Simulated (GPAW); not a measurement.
**FePt3 (Isoferroplatinum): which magnetic order is lowest**

Does FePt3 (Isoferroplatinum) prefer parallel or opposed moments, or none?

Program: GPAW 26.7.0. Level of theory: PBE; plane waves with GPAW's PAW setups, scalar-relativistic. Results are calculated unless marked as measured.

## Step 1: Starting point

It takes space group Pm-3m (No. 221, cubic). The conventional cell has a = 3.864 Å, b = 3.864 Å, c = 3.864 Å, α = 90.00°, β = 90.00°, γ = 90.00°. Fe has 12 Pt at 2.73 Å nearest. Nearest to Pt lie 4 Fe at 2.73 Å and 8 Pt at 2.73 Å. Farther neighbours are not listed.

## Step 2: Start 1: ferro +

The parallel start comes first: it fits the smallest cell, keeps the most symmetry and shows whether parallel moments form.

The input, order1.py:

```python
import json
import numpy as np
from ase import Atoms
from ase.parallel import paropen, parprint
from gpaw import GPAW

atoms = Atoms(['Fe', 'Pt', 'Pt', 'Pt'],
    cell=[[3.864, 0.0, 0.0],
         [0.0, 3.864, 0.0],
         [0.0, 0.0, 3.864]],
    scaled_positions=[[0.0, 0.0, 0.0],
         [0.0, 0.5, 0.5],
         [0.5, 0.0, 0.5],
         [0.5, 0.5, 0.0]],
    pbc=True,
    magmoms=[2.8, 0.0, 0.0, 0.0])
atoms.calc = GPAW(mode={'name': 'pw', 'ecut': 550},
    xc='PBE',
    kpts={'size': (8, 8, 8), 'gamma': True},
    occupations={'name': 'fermi-dirac', 'width': 0.05},
    convergence={'density': 1e-05, 'energy': 1e-05},
    maxiter=200,
    symmetry={'tolerance': 1e-4},
    txt='order1.txt')
e = atoms.get_potential_energy(force_consistent=True)
res = {'free_energy': e, 'energy_sigma0': atoms.get_potential_energy(), 'fermi_energy': atoms.calc.get_fermi_level()}
res['moments'] = atoms.get_magnetic_moments().tolist()
res['total'] = atoms.get_magnetic_moment()
parprint('site moments (muB):', np.round(res['moments'], 3))
parprint(f"total moment: {res['total']:.3f} muB")
parprint(f'free energy: {e:.6f} eV')
atoms.calc.write('order1.gpw')
with paropen('results.json', 'w') as f:
    json.dump(res, f)
```

The run is started by

```
$ OMP_NUM_THREADS=1 mpirun -n 4 gpaw python order1.py > order1.log
```

The program printed:

```text
site moments (muB): [3.151 0.346 0.346 0.346]
total moment: 4.222 muB
free energy: -29.061449 eV

--- order1.txt ---
Input parameters:
  mode=PW(ecut=550),
  convergence={'density': 1e-05, 'energy': 1e-05},
  kpts=MonkhorstPack(size=(8, 8, 8), gamma=True),
  maxiter=200,
  occupations=Occupations(name='fermi-dirac', width=0.05),
  symmetry=Symmetry(tolerance=0.0001),
  xc=XC(name='PBE')

Diagonalizing LCAO Hamiltonian
Converting LCAO to pw mode
   .--------.
  /|        |
 * |        |
 | |        |
 |Pt        |
 | .-Pt-----.
 |/    Pt  /
 Fe-------*

Atoms  # Å, Bohr magnetons
|   | symbol |        x |        y |        z |    initial magnetic moments |
|---|--------|----------|----------|----------|-----------------------------|
| 0 |     Fe | 0.000000 | 0.000000 | 0.000000 | ( 0.0000,  0.0000,  2.8000) |
| 1 |     Pt | 0.000000 | 1.932000 | 1.932000 | ( 0.0000,  0.0000,  0.0000) |
| 2 |     Pt | 1.932000 | 0.000000 | 1.932000 | ( 0.0000,  0.0000,  0.0000) |
| 3 |     Pt | 1.932000 | 1.932000 | 0.000000 | ( 0.0000,  0.0000,  0.0000) |

Unit cell  # Å
| periodic |        x |        y |        z |  lengths |    angles |
|----------|----------|----------|----------|----------|-----------|
|      yes | 3.864000 | 0.000000 | 0.000000 | 3.864000 | 90.000000 |
|      yes | 0.000000 | 3.864000 | 0.000000 | 3.864000 | 90.000000 |
|      yes | 0.000000 | 0.000000 | 3.864000 | 3.864000 | 90.000000 |

Number of symmetries: 48

BZ-sampling:
  Number of BZ points: 512
  Number of IBZ points: 35

  Monkhorst-Pack size: [8, 8, 8]
  Monkhorst-Pack shift: [0.0625, 0.0625, 0.0625]

K-points  # in reciprocal-cell coordinates
|     |                                coordinates |     weight |
|-----|--------------------------------------------|------------|
|   0 | (  0.00000000,   0.00000000,   0.00000000) | 0.00195312 |
|   1 | (  0.12500000,   0.00000000,   0.00000000) | 0.01171875 |
|   2 | (  0.12500000,   0.12500000,   0.00000000) | 0.02343750 |
|   3 | (  0.12500000,   0.12500000,   0.12500000) | 0.01562500 |
|   4 | (  0.25000000,   0.00000000,   0.00000000) | 0.01171875 |
|   5 | (  0.25000000,   0.12500000,   0.00000000) | 0.04687500 |
|   6 | (  0.25000000,   0.12500000,   0.12500000) | 0.04687500 |
|   7 | (  0.25000000,   0.25000000,   0.00000000) | 0.02343750 |
|   8 | (  0.25000000,   0.25000000,   0.12500000) | 0.04687500 |
|   9 | (  0.25000000,   0.25000000,   0.25000000) | 0.01562500 |
| ... |                                            |            |
|  34 | (  0.50000000,   0.50000000,   0.50000000) | 0.00195312 |

Plane wave coefficients: 1743
Cutoff: 550.0 eV

Spin-components: 2 (collinear spins)
Bands:           40
Projectors:      24
Spin-degeneracy: 1
Datatype:        complex128

Parallelization:
  kpt:    4
  domain: 1
  band:   1

Density:
  Valence electrons: 56.0
  Components: 2
  Grid points: [21 21 21]
  Charge: 0.0  # |e|

Potential:
  Grid points: [21 21 21]

species:
  Fe:
    name:    Iron
    Z:       26.0
    valence: 8
    core:    18
    charge:  0.0  # [|e|]
    compensation charges:
      type: gauss
      rc: 0.33  # [Å]
      lmax: 2
    cutoffs:
      filter: 2.06  # [Å]
      core: 2.67  # [Å]
    projectors
    | kind |    occ | energy [eV] | rcut [Å] |
    |------|--------|-------------|----------|
    |   4s |  2.000 |      -5.291 |    1.164 |
    |   4p |  0.000 |      -1.326 |    1.058 |
    |   3d |  6.000 |      -7.505 |    1.058 |
    |    s |        |      21.920 |    1.164 |
    |    p |        |      25.885 |    1.058 |
    |    d |        |      19.706 |    1.058 |

    Using partial waves for Fe as LCAO basis

  Pt:
    name:    Platinum
    Z:       78.0
    valence: 16
    core:    62
    charge:  0.0  # [|e|]
    compensation charges:
      type: gauss
      rc: 0.41  # [Å]
      lmax: 2
    cutoffs:
      filter: 2.26  # [Å]
      core: 2.26  # [Å]
    projectors
    | kind |    occ | energy [eV] | rcut [Å] |
    |------|--------|-------------|----------|
    |   6s |  1.000 |      -5.628 |    1.307 |
    |   5p |  6.000 |     -56.051 |    1.371 |
    |   6p |  0.000 |      -0.845 |    1.371 |
    |   5d |  9.000 |      -6.153 |    1.307 |
    |    s |        |      21.583 |    1.307 |
    |    d |        |      21.058 |    1.307 |

    Using partial waves for Pt as LCAO basis

Reference energy: -1535745.542902  # eV

eigensolver:
  PPCG
  Converge bands: occupied
  niter=2

density mixing:
  MSR1-Mixer
  Pratt-step length: 0.05
  Maximum mixing coefficient: 0.75
  Old densities: 10
  SVD Regularization: 0.005
  Good broyden scale: 1.0
  Trust region scale: 1.0
  Backstep threshold: 4.0
  History deletion threshold: 6.0
  Fourier metric: weight=20.0, sigma=0.015

occupation numbers:
  Fermi-Dirac:
    width: 0.0500  # eV

poisson solver:
  ecut: 4400.0  # eV

xc functional:
  name: PBE with 2 nearest neighbor stencil

convergence criteria:
- Maximum integral of absolute [dens]ity change: 1e-05 electrons / valence electron
- Maximum [total energy] change in last 3 cyles: 1e-05 eV / valence electron
- Maximum integral of absolute [eigenst]ate change: 4e-08 eV^2 / valence electron
maximum number of iterations: 200

SCF iterations
|iter     |      energy | eigst |  dens |  magmom |
|---------|-------------|-------|-------|---------|
|iter:   1|       0s |  -34.025532 | +0.29 |       |  +2.8019|
|iter:   2|       2s |  -30.134917 | -1.35 | -0.76 |  +2.7501|
|iter:   3|       5s |  -29.690516 | -2.57 | -1.11 |  +2.7906|
|iter:   4|       7s |  -29.214662 | -2.12 | -1.16 |  +2.9588|
|iter:   5|       9s |  -29.003745 | -2.12 | -1.29 |  +3.1573|
|iter:   6|      12s |  -28.968573 | -3.19 | -1.46 |  +3.2938|
|iter:   7|      14s |  -29.026129 | -3.07 | -1.69 |  +3.5986|
|iter:   8|      17s |  -29.034865 | -2.80 | -1.69 |  +3.9765|
|iter:   9|      19s |  -29.042145 | -3.96 | -2.31 |  +4.1095|
|iter:  10|      21s |  -29.041575 | -4.38 | -2.31 |  +4.1883|
|iter:  11|      24s |  -29.041953 | -5.04 | -2.95 |  +4.2090|
|iter:  12|      26s |  -29.042156 | -5.51 | -3.31 |  +4.2191|
|iter:  13|      28s |  -29.042274c| -6.39 | -3.28 |  +4.2222|
|iter:  14|      31s |  -29.042320c| -7.22 | -3.74 |  +4.2221|
|iter:  15|      32s |  -29.042320c| -7.50c| -4.74 |  +4.2222|
|iter:  16|      33s |  -29.042317c| -7.96c| -4.97 |  +4.2223|
|iter:  17|      34s |  -29.042317c| -8.38c| -5.56c|  +4.2223|

Converged in 17 steps
Energy contributions relative to reference atoms: (reference = -1535745.542902)

Energy contributions:
  Kinetic:           0.472802
  Coulomb:          -3.729315
  Zero:             -1.533780
  External:          0.000000
  Xc:              -24.232891
  Entropy:          -0.038264
  Spinorbit:         0.000000
  ----------------------------
  Free energy:     -29.061449
  Extrapolated:    -29.042317

dipole moment: (-22.654331, -22.654331, -22.654331)  # |e|*Ang

Total magnetic moment: (0.000000, 0.000000, 4.222346)

Local magnetic moments
|        x |        y |        z |
|----------|----------|----------|
| 0.000000 | 0.000000 | 3.151457 |  # Fe   0
| 0.000000 | 0.000000 | 0.346469 |  # Pt   1
| 0.000000 | 0.000000 | 0.346469 |  # Pt   2
| 0.000000 | 0.000000 | 0.346469 |  # Pt   3

Fermi level: 11.844
Eigenvalues  # (at kpt = [0.000, 0.000, 0.000])
| band index |      eig [eV] | occ [0-1] |      eig [eV] | occ [0-1] |
|------------|---------------|-----------|---------------|-----------|
|          0 |       -41.441 |     1.000 |       -41.186 |     1.000 |
|        ... |               |           |               |           |
|         16 |         7.947 |     1.000 |         8.871 |     1.000 |
|         17 |         7.947 |     1.000 |         8.871 |     1.000 |
|         18 |         7.947 |     1.000 |         8.871 |     1.000 |
|         19 |         9.383 |     1.000 |        10.734 |     1.000 |
|         20 |         9.383 |     1.000 |        10.734 |     1.000 |
|         21 |        10.811 |     1.000 |        12.009 |     0.036 |
|         22 |        10.811 |     1.000 |        12.529 |     0.000 |
|         23 |        10.811 |     1.000 |        12.529 |     0.000 |
|         24 |        10.947 |     1.000 |        12.529 |     0.000 |
|         25 |        10.947 |     1.000 |        12.827 |     0.000 |
|         26 |        11.734 |     0.901 |        12.827 |     0.000 |
|         27 |        12.234 |     0.000 |        13.021 |     0.000 |
|         28 |        12.234 |     0.000 |        13.021 |     0.000 |
|         29 |        12.234 |     0.000 |        13.021 |     0.000 |
|         30 |        13.392 |     0.000 |        13.501 |     0.000 |
|         31 |        13.392 |     0.000 |        13.501 |     0.000 |
|        ... |               |           |               |           |
|         39 |        24.269 |     0.000 |        24.240 |     0.000 |

No gap
No difference between direct/indirect transitions
```

Wall time 41 s (4 MPI ranks of Arm Neoverse V1, shared host); peak memory 0.79 GiB; 2.8 min of CPU time.

Spin moment in the augmentation sphere by atom:

```csv
atom,spin moment in the augmentation sphere (μB)
Fe1,3.15
Pt2,0.35
Pt3,0.35
Pt4,0.35
```

This step gave:

```yaml
magnetization: 4.222 μB
final_state: ferromagnetic
```

After 17 cycles the largest moment stands at 3.15 μB.

## Step 3: Order 2, typed as antiferro q=(0,1/2,1/2) +-

An opposed order shows whether the pairs that it reverses prefer unlike signs.

This order needs a doubled cell of 8 atoms. Its mesh is chosen so that both cells sample the same points.

The input, order2.py:

```python
import json
import numpy as np
from ase import Atoms
from ase.parallel import paropen, parprint
from gpaw import GPAW

atoms = Atoms(['Fe', 'Fe', 'Pt', 'Pt', 'Pt', 'Pt', 'Pt', 'Pt'],
    cell=[[3.864, 0.0, 0.0],
         [0.0, 7.728, 0.0],
         [0.0, 3.864, 3.864]],
    scaled_positions=[[0.0, 0.0, 0.0],
         [0.0, 0.5, 0.0],
         [0.0, 0.0, 0.5],
         [0.0, 0.5, 0.5],
         [0.5, 0.75, 0.5],
         [0.5, 0.25, 0.5],
         [0.5, 0.25, 0.0],
         [0.5, 0.75, 0.0]],
    pbc=True,
    magmoms=[2.8, -2.8, 0.0, 0.0, 0.0, 0.0, 0.0, 0.0])
atoms.calc = GPAW(mode={'name': 'pw', 'ecut': 550},
    xc='PBE',
    kpts={'size': (8, 4, 8), 'gamma': True},
    occupations={'name': 'fermi-dirac', 'width': 0.05},
    convergence={'density': 1e-05, 'energy': 1e-05},
    maxiter=200,
    symmetry={'tolerance': 1e-4},
    txt='order2.txt')
e = atoms.get_potential_energy(force_consistent=True)
res = {'free_energy': e, 'energy_sigma0': atoms.get_potential_energy(), 'fermi_energy': atoms.calc.get_fermi_level()}
res['moments'] = atoms.get_magnetic_moments().tolist()
res['total'] = atoms.get_magnetic_moment()
parprint('site moments (muB):', np.round(res['moments'], 3))
parprint(f"total moment: {res['total']:.3f} muB")
parprint(f'free energy: {e:.6f} eV')
atoms.calc.write('order2.gpw')
with paropen('results.json', 'w') as f:
    json.dump(res, f)
```

The run is started by

```
$ OMP_NUM_THREADS=1 mpirun -n 4 gpaw python order2.py > order2.log
```

The program printed:

```text
UserWarning: Initial realspace grid (21,42,30) inconsistent with symmetries.
UserWarning: Initial realspace grid (21,42,30) inconsistent with symmetries.
UserWarning: Initial realspace grid (21,42,30) inconsistent with symmetries.
UserWarning: Initial realspace grid (21,42,30) inconsistent with symmetries.
UserWarning: Using symmetrized grid: (21,42,42).

UserWarning: Using symmetrized grid: (21,42,42).

UserWarning: Using symmetrized grid: (21,42,42).

UserWarning: Using symmetrized grid: (21,42,42).

site moments (muB): [ 3.173 -3.173  0.     0.     0.     0.     0.     0.   ]
total moment: -0.000 muB
free energy: -58.307967 eV

--- order2.txt ---
Input parameters:
  mode=PW(ecut=550),
  convergence={'density': 1e-05, 'energy': 1e-05},
  kpts=MonkhorstPack(size=(8, 4, 8), gamma=True),
  maxiter=200,
  occupations=Occupations(name='fermi-dirac', width=0.05),
  symmetry=Symmetry(tolerance=0.0001),
  xc=XC(name='PBE')

Diagonalizing LCAO Hamiltonian
Converting LCAO to pw mode

                 Pt
           Pt
              Pt
        Pt      Pt
          Fe
             Pt
       Fe

Atoms  # Å, Bohr magnetons
|   | symbol |        x |        y |        z |    initial magnetic moments |
|---|--------|----------|----------|----------|-----------------------------|
| 0 |     Fe | 0.000000 | 0.000000 | 0.000000 | ( 0.0000,  0.0000,  2.8000) |
| 1 |     Fe | 0.000000 | 3.864000 | 0.000000 | ( 0.0000,  0.0000, -2.8000) |
| 2 |     Pt | 0.000000 | 1.932000 | 1.932000 | ( 0.0000,  0.0000,  0.0000) |
| 3 |     Pt | 0.000000 | 5.796000 | 1.932000 | ( 0.0000,  0.0000,  0.0000) |
| 4 |     Pt | 1.932000 | 7.728000 | 1.932000 | ( 0.0000,  0.0000,  0.0000) |
| 5 |     Pt | 1.932000 | 3.864000 | 1.932000 | ( 0.0000,  0.0000,  0.0000) |
| 6 |     Pt | 1.932000 | 1.932000 | 0.000000 | ( 0.0000,  0.0000,  0.0000) |
| 7 |     Pt | 1.932000 | 5.796000 | 0.000000 | ( 0.0000,  0.0000,  0.0000) |

Unit cell  # Å
| periodic |        x |        y |        z |  lengths |    angles |
|----------|----------|----------|----------|----------|-----------|
|      yes | 3.864000 | 0.000000 | 0.000000 | 3.864000 | 45.000000 |
|      yes | 0.000000 | 7.728000 | 0.000000 | 7.728000 | 90.000000 |
|      yes | 0.000000 | 3.864000 | 3.864000 | 5.464521 | 90.000000 |

Number of symmetries: 8

BZ-sampling:
  Number of BZ points: 256
  Number of IBZ points: 65

  Monkhorst-Pack size: [8, 4, 8]
  Monkhorst-Pack shift: [0.0625, 0.125, 0.0625]

Plane wave coefficients: 3435
Cutoff: 550.0 eV

Spin-components: 2 (collinear spins)
Bands:           72
Projectors:      48
Spin-degeneracy: 1
Datatype:        complex128

Parallelization:
  kpt:    4
  domain: 1
  band:   1

Density:
  Valence electrons: 112.0
  Components: 2
  Grid points: [21 42 42]
  Charge: 0.0  # |e|

Potential:
  Grid points: [21 42 42]

[... setups left out ...]
Reference energy: -3071491.085805  # eV

eigensolver:
  PPCG
  Converge bands: occupied
  niter=2

density mixing:
  MSR1-Mixer
  Pratt-step length: 0.05
  Maximum mixing coefficient: 0.75
  Old densities: 10
  SVD Regularization: 0.005
  Good broyden scale: 1.0
  Trust region scale: 1.0
  Backstep threshold: 4.0
  History deletion threshold: 6.0
  Fourier metric: weight=20.0, sigma=0.015

occupation numbers:
  Fermi-Dirac:
    width: 0.0500  # eV

poisson solver:
  ecut: 4400.0  # eV

xc functional:
  name: PBE with 2 nearest neighbor stencil

convergence criteria:
- Maximum integral of absolute [dens]ity change: 1e-05 electrons / valence electron
- Maximum [total energy] change in last 3 cyles: 1e-05 eV / valence electron
- Maximum integral of absolute [eigenst]ate change: 4e-08 eV^2 / valence electron
maximum number of iterations: 200

SCF iterations
|iter     |      energy | eigst |  dens |  magmom |
|---------|-------------|-------|-------|---------|
|iter:   1|       0s |  -68.002206 | +0.36 |       |  +0.0000|
|iter:   2|      22s |  -60.541580 | -1.06 | -0.78 |  +0.0000|
|iter:   3|      45s |  -59.775951 | -2.24 | -1.16 |  -0.0000|
|iter:   4|      68s |  -58.499959 | -1.85 | -1.20 |  -0.0000|
|iter:   5|      91s |  -58.166639 | -1.87 | -1.41 |  +0.0000|
|iter:   6|     113s |  -58.194012 | -3.22 | -1.76 |  -0.0000|
|iter:   7|     136s |  -58.249969 | -2.74 | -1.85 |  +0.0000|
|iter:   8|     159s |  -58.284782 | -2.79 | -2.15 |  -0.0000|
|iter:   9|     182s |  -58.283358 | -3.92 | -2.39 |  +0.0000|
|iter:  10|     204s |  -58.282103 | -4.50 | -2.67 |  -0.0000|
|iter:  11|     227s |  -58.281555 | -4.92 | -2.85 |  +0.0000|
|iter:  12|     250s |  -58.281585c| -5.64 | -3.46 |  -0.0000|
|iter:  13|     273s |  -58.281600c| -6.49 | -4.04 |  +0.0000|
|iter:  14|     295s |  -58.281600c| -6.89 | -4.37 |  -0.0000|
|iter:  15|     318s |  -58.281601c| -7.82c| -4.91 |  +0.0000|
|iter:  16|     329s |  -58.281601c| -7.60c| -4.94 |  -0.0000|
|iter:  17|     339s |  -58.281601c| -7.68c| -4.80 |  +0.0000|
|iter:  18|     350s |  -58.281600c| -8.29c| -5.37c|  -0.0000|

Converged in 18 steps
Energy contributions relative to reference atoms: (reference = -3071491.085805)

Energy contributions:
  Kinetic:          -5.023277
  Coulomb:          -2.495946
  Zero:             -3.027971
  External:          0.000000
  Xc:              -47.708040
  Entropy:          -0.052733
  Spinorbit:         0.000000
  ----------------------------
  Free energy:     -58.307967
  Extrapolated:    -58.281600

dipole moment: (-45.329618, -90.672404, -45.342753)  # |e|*Ang

Total magnetic moment: (0.000000, 0.000000, -0.000000)

Local magnetic moments
|        x |        y |         z |
|----------|----------|-----------|
| 0.000000 | 0.000000 |  3.173073 |  # Fe   0
| 0.000000 | 0.000000 | -3.173074 |  # Fe   1
| 0.000000 | 0.000000 |  0.000000 |  # Pt   2
| 0.000000 | 0.000000 |  0.000000 |  # Pt   3
| 0.000000 | 0.000000 |  0.000000 |  # Pt   4
| 0.000000 | 0.000000 |  0.000000 |  # Pt   5
| 0.000000 | 0.000000 |  0.000000 |  # Pt   6
| 0.000000 | 0.000000 |  0.000000 |  # Pt   7

Fermi level: 11.768
Eigenvalues  # (at kpt = [0.000, 0.000, 0.000])
| band index |      eig [eV] | occ [0-1] |      eig [eV] | occ [0-1] |
|------------|---------------|-----------|---------------|-----------|
|          0 |       -41.359 |     1.000 |       -41.359 |     1.000 |
|        ... |               |           |               |           |
|         44 |         9.954 |     1.000 |         9.954 |     1.000 |
|         45 |        10.018 |     1.000 |        10.018 |     1.000 |
|         46 |        10.018 |     1.000 |        10.018 |     1.000 |
|         47 |        10.119 |     1.000 |        10.119 |     1.000 |
|         48 |        10.512 |     1.000 |        10.512 |     1.000 |
|         49 |        10.703 |     1.000 |        10.703 |     1.000 |
|         50 |        11.268 |     1.000 |        11.268 |     1.000 |
|         51 |        11.627 |     0.944 |        11.627 |     0.944 |
|         52 |        11.842 |     0.185 |        11.842 |     0.185 |
|         53 |        12.335 |     0.000 |        12.335 |     0.000 |
|         54 |        12.352 |     0.000 |        12.352 |     0.000 |
|         55 |        12.352 |     0.000 |        12.352 |     0.000 |
|         56 |        12.461 |     0.000 |        12.461 |     0.000 |
|         57 |        12.586 |     0.000 |        12.586 |     0.000 |
|         58 |        12.586 |     0.000 |        12.586 |     0.000 |
|         59 |        13.446 |     0.000 |        13.446 |     0.000 |
|        ... |               |           |               |           |
|         71 |        22.871 |     0.000 |        22.871 |     0.000 |

No gap
No difference between direct/indirect transitions
```

It took 6.5 min on 4 MPI ranks; peak memory 1.7 GiB; 26 min of CPU time.

Spin moment in the augmentation sphere by atom:

```csv
atom,spin moment in the augmentation sphere (μB)
Fe1,3.17
Fe2,-3.17
Pt3,0.00
Pt4,0.00
Pt5,0.00
Pt6,0.00
Pt7,0.00
Pt8,0.00
```

This step gave:

```
magnetization : 0 μB
final state   : antiferromagnetic
```

It lies 92.5 meV a seeded atom under the first start, and its largest moment is 3.17 μB against 3.15 μB.

[end of part 1 of 2]

[Logs and program files are shortened in this print: banners, set-up blocks, solver, clock and traceback lines can be left out without a mark of their own.]

[Logs are printed without paths, hosts, clocks, repeated set-up lines and the standing remarks that a program may print on its own settings, such as how far it seeks lower states.]

[Hosts, paths, dates, database ids (printed as entryN), source tags and the programs' standing remarks are cut or masked in the printed files.]

[Where a cell is said to come from a database of computed structures, the database is the Materials Project.]
